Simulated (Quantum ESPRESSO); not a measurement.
# MnPd: spin spirals in supercells, part 2 of 2

Wanted: E(q) of MnPd at simple fractions of a reciprocal vector.

Quantum ESPRESSO 7.5; LDA; plane waves with GBRV 1.5 LDA potentials, no spin-orbit coupling, flat spiral in a supercell.

So far, absolute magnetization (μB): step 2 (parallel moments, one cell) 4.32.

## 4. One turn in 3 cells along the input cell's b

Neighbouring cells are turned by 120° in the xy plane; the cell holds 6 atoms.

File pw.in:

```
&CONTROL
  calculation = 'scf'
  prefix = 'pwscf'
  outdir = './tmp'
  pseudo_dir = './pseudo'
  disk_io = 'nowf'
/
&SYSTEM
  ibrav = 0
  nat = 6
  ntyp = 6
  ecutwfc = 34
  ecutrho = 238
  nbnd = 118
  occupations = 'smearing'
  smearing = 'fd'
  degauss = 0.00734986
  noncolin = .true.
  starting_magnetization(1) = 0.2333
  angle1(1) = 90
  angle2(1) = 0
  starting_magnetization(2) = 0.2333
  angle1(2) = 90
  angle2(2) = 120
  starting_magnetization(3) = 0.2333
  angle1(3) = 90
  angle2(3) = -120
  starting_magnetization(4) = 0
  starting_magnetization(5) = 0
  starting_magnetization(6) = 0
/
&ELECTRONS
  conv_thr = 6d-08
  electron_maxstep = 150
  mixing_beta = 0.3
/
ATOMIC_SPECIES
Mn1    54.9380 mn_lda_v1.5.uspp.F.UPF
Mn2    54.9380 mn_lda_v1.5.uspp.F.UPF
Mn3    54.9380 mn_lda_v1.5.uspp.F.UPF
Pd1   106.4200 pd_lda_v1.4.uspp.F.UPF
Pd2   106.4200 pd_lda_v1.4.uspp.F.UPF
Pd3   106.4200 pd_lda_v1.4.uspp.F.UPF
CELL_PARAMETERS bohr
   5.4367420605    0.0000000000    0.0000000000
   0.0000000000   16.3102261816    0.0000000000
   0.0000000000    0.0000000000    6.7746681568
ATOMIC_POSITIONS crystal
Mn1     0.0000000000    0.0000000000    0.0000000000
Mn2     0.0000000000    0.3333333333    0.0000000000
Mn3     0.0000000000    0.6666666667    0.0000000000
Pd1     0.5000000000    0.1666666667    0.5000000000
Pd2     0.5000000000    0.5000000000    0.5000000000
Pd3     0.5000000000    0.8333333333    0.5000000000
K_POINTS automatic
6 4 6 0 0 0
```

On the command line:

```bash
> OMP_NUM_THREADS=1 mpirun -n 4 pw.x -nk 4 -in pw.in > pw.out
```

The log of the run:

```text
     [... lines left out ...]
Program PWSCF v.7.5 starts
     [... lines left out ...]
     number of atoms/cell      =            6
     [... lines left out ...]
     number of electrons       =        93.00
     number of Kohn-Sham states=          118
     kinetic-energy cutoff     =      34.0000  Ry
     charge density cutoff     =     238.0000  Ry
     scf convergence threshold =      6.0E-08
     [... lines left out ...]
     Noncollinear calculation without spin-orbit
     [... lines left out ...]
      2 Sym. Ops. (no inversion) found
     [... lines left out ...]
     number of k points=    84  Fermi-Dirac smearing, width (Ry)=  0.0073
     [... lines left out ...]
     iteration # 17     ecut=    34.00 Ry     beta= 0.30
     [... lines left out ...]
     atom number    1 relative position :    0.0000   0.0000   0.0000
     [... lines left out ...]
     magnetization :          3.732318   -0.000017    0.000000
     [... lines left out ...]
     atom number    2 relative position :    0.0000   1.0000   0.0000
     [... lines left out ...]
     magnetization :         -1.866593    3.232126    0.000000
     [... lines left out ...]
     atom number    3 relative position :    0.0000   2.0000   0.0000
     [... lines left out ...]
     magnetization :         -1.866595   -3.232126   -0.000000
     [... lines left out ...]
     atom number    4 relative position :    0.5000   0.5000   0.6230
     [... lines left out ...]
     magnetization :          0.073060    0.126575   -0.000000
     [... lines left out ...]
     atom number    5 relative position :    0.5000   1.5000   0.6230
     [... lines left out ...]
     magnetization :         -0.146216   -0.000000   -0.000000
     [... lines left out ...]
     atom number    6 relative position :    0.5000   2.5000   0.6230
     [... lines left out ...]
     magnetization :          0.073061   -0.126579    0.000000
     [... lines left out ...]
     the Fermi energy is    16.4448 ev
!    total energy              =   -1229.93636653 Ry
     estimated scf accuracy    <       0.00000003 Ry
     smearing contrib. (-TS)   =      -0.00803694 Ry
     [... lines left out ...]
     total magnetization       =    -0.00    -0.00    -0.00 Bohr mag/cell
     absolute magnetization    =    12.29 Bohr mag/cell
     convergence has been achieved in  17 iterations
```

Wall time 6.2 min (4 MPI ranks of Arm Neoverse V1, shared host); peak memory 1.2 GiB; 25 min of CPU time.

Spin moment in the atom's sphere by atom:

```csv
atom,x (μB),y (μB),z (μB),size
Mn1,3.73,0.00,0.00,3.73
Mn2,-1.87,3.23,0.00,3.73
Mn3,-1.87,-3.23,0.00,3.73
Pd4,0.07,0.13,0.00,0.15
Pd5,-0.15,0.00,0.00,0.15
Pd6,0.07,-0.13,0.00,0.15
```

Read from the output:

```yaml
smearing_term_ts: 0.1093 eV
magnetization: -0.001, 0, 0 μB
absolute_magnetization: 12.29 μB
final_state: non-collinear
```

## 5. One turn in 4 cells along the input cell's b

Neighbouring cells are turned by 90° in the xy plane; the cell holds 8 atoms.

File pw.in:

```
&CONTROL
  calculation = 'scf'
  prefix = 'pwscf'
  outdir = './tmp'
  pseudo_dir = './pseudo'
  disk_io = 'nowf'
/
&SYSTEM
  ibrav = 0
  nat = 8
  ntyp = 8
  ecutwfc = 34
  ecutrho = 238
  nbnd = 154
  occupations = 'smearing'
  smearing = 'fd'
  degauss = 0.00734986
  noncolin = .true.
  starting_magnetization(1) = 0.2333
  angle1(1) = 90
  angle2(1) = 0
  starting_magnetization(2) = 0.2333
  angle1(2) = 90
  angle2(2) = 90
  starting_magnetization(3) = 0.2333
  angle1(3) = 90
  angle2(3) = 180
  starting_magnetization(4) = 0.2333
  angle1(4) = 90
  angle2(4) = -90
  starting_magnetization(5) = 0
  starting_magnetization(6) = 0
  starting_magnetization(7) = 0
  starting_magnetization(8) = 0
/
&ELECTRONS
  conv_thr = 8d-08
  electron_maxstep = 150
  mixing_beta = 0.3
/
ATOMIC_SPECIES
Mn1    54.9380 mn_lda_v1.5.uspp.F.UPF
Mn2    54.9380 mn_lda_v1.5.uspp.F.UPF
Mn3    54.9380 mn_lda_v1.5.uspp.F.UPF
Mn4    54.9380 mn_lda_v1.5.uspp.F.UPF
Pd1   106.4200 pd_lda_v1.4.uspp.F.UPF
Pd2   106.4200 pd_lda_v1.4.uspp.F.UPF
Pd3   106.4200 pd_lda_v1.4.uspp.F.UPF
Pd4   106.4200 pd_lda_v1.4.uspp.F.UPF
CELL_PARAMETERS bohr
   5.4367420605    0.0000000000    0.0000000000
   0.0000000000   21.7469682422    0.0000000000
   0.0000000000    0.0000000000    6.7746681568
ATOMIC_POSITIONS crystal
Mn1     0.0000000000    0.0000000000    0.0000000000
Mn2     0.0000000000    0.2500000000    0.0000000000
Mn3     0.0000000000    0.5000000000    0.0000000000
Mn4     0.0000000000    0.7500000000    0.0000000000
Pd1     0.5000000000    0.1250000000    0.5000000000
Pd2     0.5000000000    0.3750000000    0.5000000000
Pd3     0.5000000000    0.6250000000    0.5000000000
Pd4     0.5000000000    0.8750000000    0.5000000000
K_POINTS automatic
6 3 6 0 0 0
```

The log of the run:

```text
     [... lines left out ...]
Program PWSCF v.7.5 starts
     [... lines left out ...]
     number of atoms/cell      =            8
     [... lines left out ...]
     number of electrons       =       124.00
     number of Kohn-Sham states=          154
     kinetic-energy cutoff     =      34.0000  Ry
     charge density cutoff     =     238.0000  Ry
     scf convergence threshold =      8.0E-08
     [... lines left out ...]
     Noncollinear calculation without spin-orbit
     [... lines left out ...]
      2 Sym. Ops. (no inversion) found
     [... lines left out ...]
     number of k points=    60  Fermi-Dirac smearing, width (Ry)=  0.0073
     [... lines left out ...]
     iteration # 22     ecut=    34.00 Ry     beta= 0.30
     [... lines left out ...]
     atom number    1 relative position :    0.0000   0.0000   0.0000
     [... lines left out ...]
     magnetization :          3.742365   -0.000421    0.000000
     [... lines left out ...]
     atom number    2 relative position :    0.0000   1.0000   0.0000
[...]
magnetization :         -0.000975    3.742386   -0.000000
[...]
atom number    3 relative position :    0.0000   2.0000   0.0000
[...]
magnetization :         -3.742361    0.000977    0.000000
[...]
atom number    4 relative position :    0.0000   3.0000   0.0000
[...]
magnetization :          0.000431   -3.742395    0.000000
     [... lines left out ...]
     atom number    5 relative position :    0.5000   0.5000   0.6230
     [... lines left out ...]
     magnetization :          0.152537    0.152563    0.000000
     [... lines left out ...]
     atom number    6 relative position :    0.5000   1.5000   0.6230
     [... lines left out ...]
     magnetization :         -0.152624    0.152624    0.000000
     [... lines left out ...]
     atom number    7 relative position :    0.5000   2.5000   0.6230
     [... lines left out ...]
     magnetization :         -0.152568   -0.152538    0.000000
     [... lines left out ...]
     atom number    8 relative position :    0.5000   3.5000   0.6230
     [... lines left out ...]
     magnetization :          0.152592   -0.152590   -0.000000
     [... lines left out ...]
     the Fermi energy is    16.4539 ev
!    total energy              =   -1639.90519824 Ry
     estimated scf accuracy    <          7.7E-09 Ry
     smearing contrib. (-TS)   =      -0.01167426 Ry
     [... lines left out ...]
     total magnetization       =    -0.00     0.00     0.00 Bohr mag/cell
     absolute magnetization    =    16.66 Bohr mag/cell
     convergence has been achieved in  22 iterations
```

Run time: 13 min. Hardware: 4 MPI ranks; peak memory 1.6 GiB; 53 min of CPU time.

Read from the output:

```
smearing term TS       : 0.1588 eV
magnetization          : -0.001, 0.001, 0 μB
absolute magnetization : 16.66 μB
final state            : non-collinear
largest moment         : 3.742 μB
```

## 6. E(q)

Spirals:

```csv
q along the reciprocal vector,energy less that at q = 0 (meV a seeded atom),largest site moment (μB),typed angles kept,CPU time (s)
0,0,3.771,yes,193.9
0.25,-64.88,3.742,yes,3181
0.3333,-98.75,3.732,yes,1488
0.5,-132.4,3.718,yes,601.9
```

Table of energy less that at q = 0, self-consistent by path:

```csv
path (Å⁻¹),"energy less that at q = 0, self-consistent (meV a seeded atom)"
0.000,0
0.546,-64.9
0.728,-98.8
1.092,-132
```

## 7. Results

```json
{"lowest point": "q = 0.5 along b*, -132 meV a seeded atom", "highest point": "q = 0, 0 meV a seeded atom"}
```

**Reading.** The state at q = 0.5 lies 132 meV a seeded atom under the parallel one, with neighbouring cells opposed. The moment changes by 1.4 % between the spirals. The cell of 4 repeats took 16 times the CPU time of the single cell, though its mesh is shorter in proportion. Here b and b* are vectors of the cell in the input, which need not be the conventional cell, and only this direction was probed. The mesh is coarse, so differences of some ten meV can be noise in a metal. Energies are free energies at an electronic temperature of 1160 K, which lowers moments and differences where the moments are itinerant. The cutoff lies under the 40 Ry that these files are usually run at.

[Logs and program files are shortened in this print: banners, set-up blocks, solver, clock and traceback lines can be left out without a mark of their own.]

[Logs are printed without paths, hosts, clocks, repeated set-up lines and the standing remarks that a program may print on its own settings, such as how far it seeks lower states.]

[Hosts, paths, dates, database ids (printed as entryN), source tags and the programs' standing remarks are cut or masked in the printed files.]

[Where a cell is said to come from a database of computed structures, the database is the Materials Project.]
